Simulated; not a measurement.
# Nb_Si in SiC (F-43m), charge −1, part 2 of 2

One charge state (−1) of a substitutional impurity in SiC (F-43m), run in a cell of 54 host atoms with 1 Si taken out and 1 Nb put in.

Plane-wave PAW DFT, r2SCAN; relaxation and single points of a defect supercell at fixed charge in a uniform background.

So far: Set-up; Relaxing the atoms, r2SCAN.

### 3. Single point

Level of this step: plane-wave PAW DFT, r2SCAN; single point of a charged defect supercell on the structure relaxed with r2SCAN; PAW set soft_1.

This run also reports how far each state near the gap is spread, and the spin density at the nuclei.

Contents of qm1_M2.point/input.yaml:

```yaml
crystal:
  checkpoint: "../qm1_M2.relax.run"
  host: checkpoint
total_charge: -1
basis:
  ecutwfc: 500
  xc_grid: 2
hamiltonian:
  xc: r2scan
  pseudopotentials: { kind: paw, paw: { folder: soft_1 } }
kpoints:
  mp_grid: { grid: [2, 2, 2], shift: [0.5, 0.5, 0.5] }
magnetization:
  spin_polarized: true
  initial_magnetization: 2
  spin_locking: { lock_magnetization: hard }
scf:
  occupations: { method: fixed }
  max_iter: 80
output:
  forces: true
  eigenvalues: true
  charged_corrections:
    epsilon: 7.06
    static_epsilon: 10.43
    defect_position: [0.333333, 0.666667, 0.666667]
  eigenstates: { localisation: true }
  populations: true
  efg: {}
  band_densities: [{ bands: [v1, v1] }, { bands: [c1, c1] }]
  write_density: true
  write_potential: true
  volumetric_format: npy
  elf: true
checkpoint:
  read: "../qm1_M2.relax.run"
  write: "../qm1_M2.point.run"
  compress: false
  write_wavefunctions: false
  write_every: 100000
```

Run with:

```sh
$ dft run input.yaml --threads 4 --pin off --max-ram 7536MiB --backend cpu --events-out ev --progress --plain --runs-dir out
```

Numbers of over 12 decimals in the logs are rounded to 6 here.

The log of the run:

```text
[...]
crystal.checkpoint: the structure is that of <dir>, a `relax` run, at its step 6: its result, under r2scan at a charge of -1 e; 54 atoms read, 0 with a starting moment; crystal.structure_sha256 for this input is
Nb: output.efg is read without spin–orbit coupling, which moves field gradients at and beside such atoms by some per cent and up to a factor of two; PAW files take it under magnetization.noncollinear and magnetization.spin_orbit
[...]
Crystal: 54 atoms, lattice volume = 558.142 Å³
Basis set: ecut = 500 eV, 14163 PW (Γ), exchange–correlation on 144×144×144 points (8 copies of the dense FFT grid, shifted against one another)
Bands: 168, of which v1, the nominal top of the filled ones, is band 113 counted from 1 (112 counted from 0)
Symmetry: 1 space group operations
[...]
k-points: 4 of 8 (time reversal used)
[...]
Stability of the state it starts from, as read at its close in the collinear treatment: not read, because the mixer in use, unlike msr1, does not test its closes by its own steps (another_mixer); its run was given moments
Starting moments: Σ|m| = 2 μB on 54 of 54 sites; this step starts from the density that it was given
[...]
SCF iter   1: F=—  HF=-27975.084394 eV  |F-HF|=—  |Δ(HF+E_count)|=         —  Δρ=1.70e-6 (↑1.70e-6 ↓1.70e-6)  dr2=3.76e-8  dr2_τ=2.43e-10  dr2_m=2.38e-11  M=2.000 μB ∫|m|=2.122 μB  β_m=1.20  ethr=5.26e-11  ⟨swp⟩=3.1  Hψ=3172  notcnv=0
[...]
SCF iter   2: F=-27975.084394 eV  HF=-27975.084394 eV  |F-HF|=6.86e-9  |Δ(HF+E_count)|=   4.98e-9  Δρ=1.26e-6 (↑1.14e-6 ↓1.26e-6)  dr2=1.92e-8  dr2_τ=1.39e-10  dr2_m=1.05e-10  M=2.000 μB ∫|m|=2.122 μB  ethr=1.66e-11  ⟨swp⟩=7.4  Hψ=6154  notcnv=0
SCF 1 converged in 2 iterations: F = -27975.084394 eV  dr2 = 1.92e-8
[...]
this state was not tested for a lower state beside it, because the mixer in use, unlike msr1, does not test its closes by its own steps (another_mixer; see scf.mixing.algorithm and scf.lower_state_search)
SCF converged after 2 iterations
Magnetization: 2.0000 μB (114.0000 up, 112.0000 down)
Absolute magnetization: 2.1258 μB (∫|ρ↑−ρ↓|, with the PAW one-centre terms)
[...]
Per-site moments (μB) at R_I (Å): [(0.00307163, 0.777848), (0.000731023, 0.778152), (0.00271382, 0.778068), [... 51 left out ...]
Free energy (F): -27975.084394 eV
[...]
Internal energy: -27975.084394 eV  (E = F + TS)
E sigma→0 (E₀):  -27975.084394 eV
Fermi energy:    11.966203 (↑ 12.094779, ↓ 9.495040) eV
[...]
--- Forces (eV/Å), atoms counted from 1 ---
  atom   1  Si     0.00673153     0.00260539    -0.00307641
  atom   2  C      0.00427667    -0.00065695    -0.00577913
  [... 2 atoms left out ...]
  atom   5  Si     0.00019235    -0.00741693     0.00434536
  [... 7 atoms left out ...]
  atom  13  Si     0.00560994     0.00437137    -0.01875963
  [... 4 atoms left out ...]
  atom  18  C      0.00206684     0.01158778     0.01153006
  [... 2 atoms left out ...]
  atom  21  Si     0.00296025     0.00427958     0.00478209
  [... 1 atom left out ...]
  atom  23  Si    -0.00760993     0.00161138     0.00863248
  [... 6 atoms left out ...]
  atom  30  C     -0.01821212    -0.00359059     0.01181058
  [... 3 atoms left out ...]
  atom  34  C     -0.01574773     0.01940530    -0.00820245
  atom  35  Nb     0.00935133    -0.00537705    -0.00796087
  atom  36  C      0.00847922    -0.00092409    -0.00186820
  [... 14 atoms left out ...]
  atom  51  Si    -0.00172495    -0.00139606    -0.00000546
  [... 3 atoms left out ...]
  max |Σ_I F_I| component: 2.01e-3 eV/Å
--- PAW observables at the nuclei: V_zz in 10²¹ V/m², potentials from the cell's mean, atoms counted from 1 ---
  [... 8 lines on atoms farther from the defect left out ...]
  atom   5  Si V_zz =    -0.807264   η = 0.6411   by run symmetry: allowed
            electrostatic potential = -1361.977593 V   contact ρ = 12850.743224 e/Å³   contact ρ_s (e/Å³): all electrons +0.369644, valence +0.364092
  [... 14 lines on atoms farther from the defect left out ...]
  atom  13  Si V_zz =    -0.807801   η = 0.6319   by run symmetry: allowed
[...]
atom  18  C  V_zz =    -1.492300   η = 0.0548   by run symmetry: allowed
[...]
atom  21  Si V_zz =    -0.808548   η = 0.7450   by run symmetry: allowed
[...]
atom  23  Si V_zz =    -0.746743   η = 0.7608   by run symmetry: allowed
[...]
atom  30  C  V_zz =    -1.520166   η = 0.0422   by run symmetry: allowed
[...]
atom  34  C  V_zz =    -1.522545   η = 0.0453   by run symmetry: allowed
[...]
atom  35  Nb V_zz =    -0.923680   η = 0.0389   by run symmetry: allowed
[...]
atom  36  C  V_zz =    -1.495627   η = 0.0212   by run symmetry: allowed
[...]
atom  51  Si V_zz =    -0.818136   η = 0.6182   by run symmetry: allowed
[...]
--- Charged-cell corrections in eV (Makov–Payne, q = -1.000 e, ε = 7.060 of the electrons, 10.430 with the ions) ---
[...]
E_corr1          = +0.357746  (monopole, q²α_M/2εL)
  F Makov-Payne    = n/a  (the rows are of the electrons' constant alone; dft place-levels tells what screens the charge)
[...]
--- Band table (eV; the first three rows and the last of 8) ---
[...]
[... further k-points left out ...]
--- Löwdin populations: 54 sites ---
  site symbol       q [e]    m [muB]
     0     Si      2.9660     0.0164
     1      C      4.9794     0.0032
  [... 2 atoms left out ...]
     4     Si      2.9705     0.0363
  [... 7 atoms left out ...]
    12     Si      2.9707     0.0363
  [... 4 atoms left out ...]
    17      C      4.9409    -0.0137
  [... 2 atoms left out ...]
    20     Si      2.9705     0.0365
  [... 1 atom left out ...]
    22     Si      2.9674     0.0329
  [... 6 atoms left out ...]
    29      C      4.9416    -0.0131
  [... 3 atoms left out ...]
    33      C      4.9417    -0.0131
    34     Nb     12.2075     1.0838
    35      C      4.9443    -0.0124
  [... 14 atoms left out ...]
    50     Si      2.9716     0.0363
  [... 3 atoms left out ...]
  spilling = 0.010240 (of n_electrons = 226.000000)
--- Band densities, each state counted as filled ---
  window                                       electrons  max residual (eV)  cut levels
  bands: [v1, v1]                    1.000000 + 1.000000             5.0e-5           0
  bands: [c1, c1]                    1.000000 + 1.000000             5.0e-5           0
```

The job ended after 63 s (4 threads of Arm Neoverse V1, shared host; peak memory 2.8 GiB; 4.1 min of CPU time).

From eigenstates.tsv, first k-point; energies on the run's zero. The participation number counts the atoms that a state is spread over, of 54; bands count from 0.

```
spin  band  energy (eV)  occupation  participation  largest share on  share
down   106        8.851        1.00           30.3               C16   0.07
down   107        9.107        1.00           14.9               C36   0.20
down   108        9.121        1.00           24.9               C18   0.12
down   109        9.131        1.00           25.0               C34   0.09
down   110        9.494        1.00           38.2                C2   0.04
down   111        9.495        1.00           38.2               C44   0.04
down   112       12.480        0.00           45.1              Nb35   0.06
down   113       12.538        0.00           38.8              Nb35   0.09
down   114       12.548        0.00           41.6              Nb35   0.08
down   115       12.940        0.00           13.6              Nb35   0.24
down   116       12.964        0.00           14.3              Nb35   0.24
  up   108        9.068        1.00           31.1               C18   0.09
  up   109        9.078        1.00           30.0               C34   0.07
  up   110        9.475        1.00           37.6               C38   0.04
  up   111        9.476        1.00           37.6               C38   0.04
  up   112       11.871        1.00            3.8              Nb35   0.50
  up   113       11.899        1.00            4.0              Nb35   0.49
  up   114       12.354        0.00           40.8              Nb35   0.07
  up   115       12.544        0.00           44.0              Nb35   0.07
  up   116       12.550        0.00           43.0              Nb35   0.07
  up   117       13.008        0.00           40.4              Nb35   0.09
  up   118       13.169        0.00           31.1              Nb35   0.12
```

Under r2SCAN at the first k-point of a 2×2×2 shifted mesh, the highest filled state is spin up, spread over 4 of 54 atoms, and the lowest empty one, 0.46 eV above it, is spin up, spread over 41 of 54 atoms.

Löwdin populations of the atoms near the centre, and their excess over far atoms of the same element, which can also hold differences between inequivalent host sites (the log counts sites from 0):

```csv
atom,distance from the centre (Å),electrons,excess
Nb35,0.01,12.208,-
C18,2.05,4.941,-0.040
C34,2.05,4.942,-0.040
C30,2.06,4.942,-0.040
C36,2.06,4.944,-0.037
Si5,3.09,2.971,0.006
Si13,3.10,2.971,0.006
Si23,3.10,2.967,0.003
```

The largest moments in the atoms' spheres: Nb35 0.48, Si17 0.01, Si25 0.01, Si21 0.01, Si5 0.01, Si13 0.01 μB.

Contact couplings A = (2/3) μ0 ge μB gN μN ρs / (2S h), for each element's most abundant magnetic isotope:

```
atom  isotope  distance from the centre (Å)  contact spin density (e/Å³)  A (MHz)
Nb35     93Nb                          0.01                        -1.83   -148.9
Si25     29Si                          3.10                        0.380    -25.0
Si21     29Si                          3.10                        0.380    -25.0
 Si5     29Si                          3.09                        0.370    -24.3
Si13     29Si                          3.10                        0.368    -24.3
Si47     29Si                          3.10                        0.364    -23.9
Si51     29Si                          3.10                        0.363    -23.9
Si17     29Si                          3.10                        0.359    -23.6
Si53     29Si                          3.10                        0.321    -21.2
Si33     29Si                          3.10                        0.319    -21.0
```

Spin density in the ac plane at fractional y = 0.667, through the centre, with atoms of Si and Nb within 0.45 Å of it.

Values in e/Å³, 13 rows by 16 columns, each cell a mean:
```
 0.00  0.00  0.01  0.01  0.01  0.00  0.01  0.01  0.00  0.00  0.00  0.00  0.00  0.00  0.01  0.01
 0.01  0.00  0.01  0.01  0.01  0.00  0.00  0.01  0.01  0.00  0.00  0.00  0.00  0.00  0.01  0.01
 0.01 -0.01  0.00  0.03  0.05  0.03  0.00  0.00  0.00  0.01  0.00  0.00  0.00  0.00  0.00  0.01
 0.01  0.00  0.00  0.05  0.13  0.12  0.07  0.01  0.00  0.01  0.00  0.00  0.00  0.00  0.00  0.01
 0.00  0.00  0.01  0.03  0.10  0.15  0.13  0.05  0.01  0.01  0.00  0.00  0.00  0.00  0.00  0.00
 0.00  0.00  0.00  0.01  0.03  0.06  0.09  0.05  0.02  0.01  0.00  0.00  0.00  0.00  0.00  0.00
 0.00  0.00  0.00  0.00  0.01  0.01  0.01  0.01  0.01  0.01  0.00  0.00  0.00  0.00  0.00  0.00
 0.00  0.00  0.00  0.00  0.00  0.00  0.00  0.00  0.00  0.00  0.00  0.00  0.00  0.00  0.00  0.00
 0.00  0.00  0.00  0.00  0.00  0.00  0.01  0.01  0.01  0.01  0.00  0.00  0.00  0.00  0.00  0.00
 0.00  0.00  0.00  0.00  0.00  0.00  0.00  0.01  0.01  0.01  0.01  0.00  0.00  0.00  0.00  0.00
 0.00  0.00  0.00  0.00  0.00  0.00  0.00  0.00  0.00  0.00  0.00  0.00  0.00  0.00  0.00  0.00
 0.00  0.00  0.00  0.00  0.00  0.00  0.00  0.00  0.00  0.00  0.00  0.00  0.00  0.00  0.00  0.00
 0.00  0.00  0.00  0.00  0.00  0.00  0.00  0.00  0.00  0.00  0.00  0.00  0.00  0.00  0.00  0.00
```
Columns run along a (9.2 Å), rows up along c (9.2 Å). Atoms in or near the plane, at fractional coordinates: Si at (0.00, 0.00), Si at (0.00, 0.33), Si at (0.00, 0.67), Si at (0.33, 0.00), Si at (0.33, 0.33), Nb at (0.33, 0.67), Si at (0.67, 0.00), Si at (0.67, 0.33), Si at (0.67, 0.67).

ELF in the ac plane at fractional y = 0.667, through the centre, with atoms of Si and Nb within 0.45 Å of it. It is the smooth field of the valence electrons, not physical close to the nuclei.

Ten even steps from '0' (0.07) to '9' (0.87), each cell a mean:
```
21344442121344442222444431
66431112466531013565410024
89963002589962003799840026
88985100379986313689973125
88787211148878733788787436
89887347635889963699789844
58987357764578972379989952
34776257337436862336878852
32344127748612442222454531
66531002677610013565421124
89973000133210003799841015
79986311355543213689974114
88888743588887634788887525
89879973489889853699789843
48988983259988972379989952
34787883335888872336878852
32354442222455552222444531
56531012455431123455421123
89973002699851003799841015
79986302589985103689974114
88888743688888633788887525
89879973599889953699789843
49988983269989972379989951
34887883335887872337878852
```
Columns run along a (9.2 Å), rows up along c (9.2 Å). Atoms in or near the plane, at fractional coordinates: Si at (0.00, 0.00), Si at (0.00, 0.33), Si at (0.00, 0.67), Si at (0.33, 0.00), Si at (0.33, 0.33), Nb at (0.33, 0.67), Si at (0.67, 0.00), Si at (0.67, 0.33), Si at (0.67, 0.67).

Electrostatic potential energy in the ac plane at fractional y = 0.667, through the centre, with atoms of Si and Nb within 0.45 Å of it. With pseudopotentials it is smooth inside the atoms' cores, unlike the true potential.

Ten even steps from '0' (-27 eV) to '9' (11 eV), each cell a mean:
```
41279972130489961330699841
11379997411589996201699985
76789999876799999866899999
98899999998899999988899999
97689876788778988986689888
67778731248778743477568633
14789710003788720126788501
61599820000489832632799614
41289961000179961330699841
11379986100279996211699984
76789999754589999866899999
98889999998899999988899999
98668988898889988986689888
67657863478678853577568733
14778830126778710137788501
61589841541799822623899614
41279972240489961330699841
11379997311489996211699984
76789999876799999866899999
98889999998899999988899999
98668988897579988986689888
68657853367568743577568633
14778830115888710127888501
61589941651699822722899614
```
Columns run along a (9.2 Å; values clipped at the 3rd and 97th percentile), rows up along c (9.2 Å). Atoms in or near the plane, at fractional coordinates: Si at (0.00, 0.00), Si at (0.00, 0.33), Si at (0.00, 0.67), Si at (0.33, 0.00), Si at (0.33, 0.33), Nb at (0.33, 0.67), Si at (0.67, 0.00), Si at (0.67, 0.33), Si at (0.67, 0.67).

From the caveats of place-levels on the r2SCAN run of this state at a 2×2×2 shifted mesh, each cut to its opening words:

- charge −1 (2 μB): its alignment with the host at atomic sites is doubtful: the mean over the far sites moves by +0.1268 eV from their farther parts to their nearer, more than [...]
- charge −1 (2 μB): its moments are held at its close (magnetization.spin_locking), by a field of 0.129 eV a Bohr magneton, and its energy and levels are of the state that this [...]
- charge −1 (2 μB): flagged: stability check not made

### 4. Results

```yaml
charge: −1
total_moment: 2.00 μB, locked in the input
energy_over_the_lowest_state_of_this_charge_uncorrected: 0.16 eV
energy_gained_in_the_first_finished_relaxation_of_this_state_as_set_up: 4.00 eV, from the randomly displaced start
largest_displacement_from_the_ideal_sites: 0.18 Å
neighbours_of_nb35: C 2.05, C 2.06, C 2.06, C 2.06, Si 3.09, Si 3.09, Si 3.09, Si 3.09, Si 3.09, Si 3.10, Si 3.10, Si 3.10, Si 3.10, Si 3.11 Å
move_of_nb35_off_its_site: 0.02 Å
highest_filled_state_at_the_first_k_point: spin up, spread over 4 of 54 atoms
lowest_empty_state_at_the_first_k_point: 0.46 eV above it, spin up, spread over 41 of 54 atoms
```

At charge −1 the cell relaxes by 4.00 eV from its start (a figure that depends in part on that start) in its first finished relaxation; after the last one (r2SCAN) atoms stand up to 0.18 Å from the ideal sites; at the first k-point the highest filled state is spread over 4 of 54 atoms and the lowest empty one lies 0.46 eV above it. place-levels (r2SCAN) holds charge −1 at 0 μB (lowest) and 2 μB (0.19 eV over the lowest), and puts (0/−1) at 1.71 eV (with band filling) (no change of the lowest state) above the valence top, with a gap of 1.71 eV. Another run of this charge, with another spin or start, lies 0.16 eV lower under r2SCAN at a 2×2×2 shifted mesh, a margin that sampling or further relaxation can turn. The energy fell by 3.995 eV from the randomly displaced start; against the sites as typed, C36 ends farthest off, by 0.18 Å, once the mean shift is taken out. What this leaves open: r2SCAN makes the gap too small and tends to spread out bound carriers.

[Logs are printed without paths, hosts, clocks, repeated set-up lines and the standing remarks that a program may print on its own settings, such as how far it seeks lower states.]

[Hosts, paths, dates, database ids (printed as entryN), source tags and the programs' standing remarks are cut or masked in the printed files.]

[A defect's name tells the site on which it was built; relaxed atoms can leave that site.]

[For some hosts the program warned that the k-mesh of the response run may be too coarse for force constants and the static dielectric constant; such warnings are not shown here.]
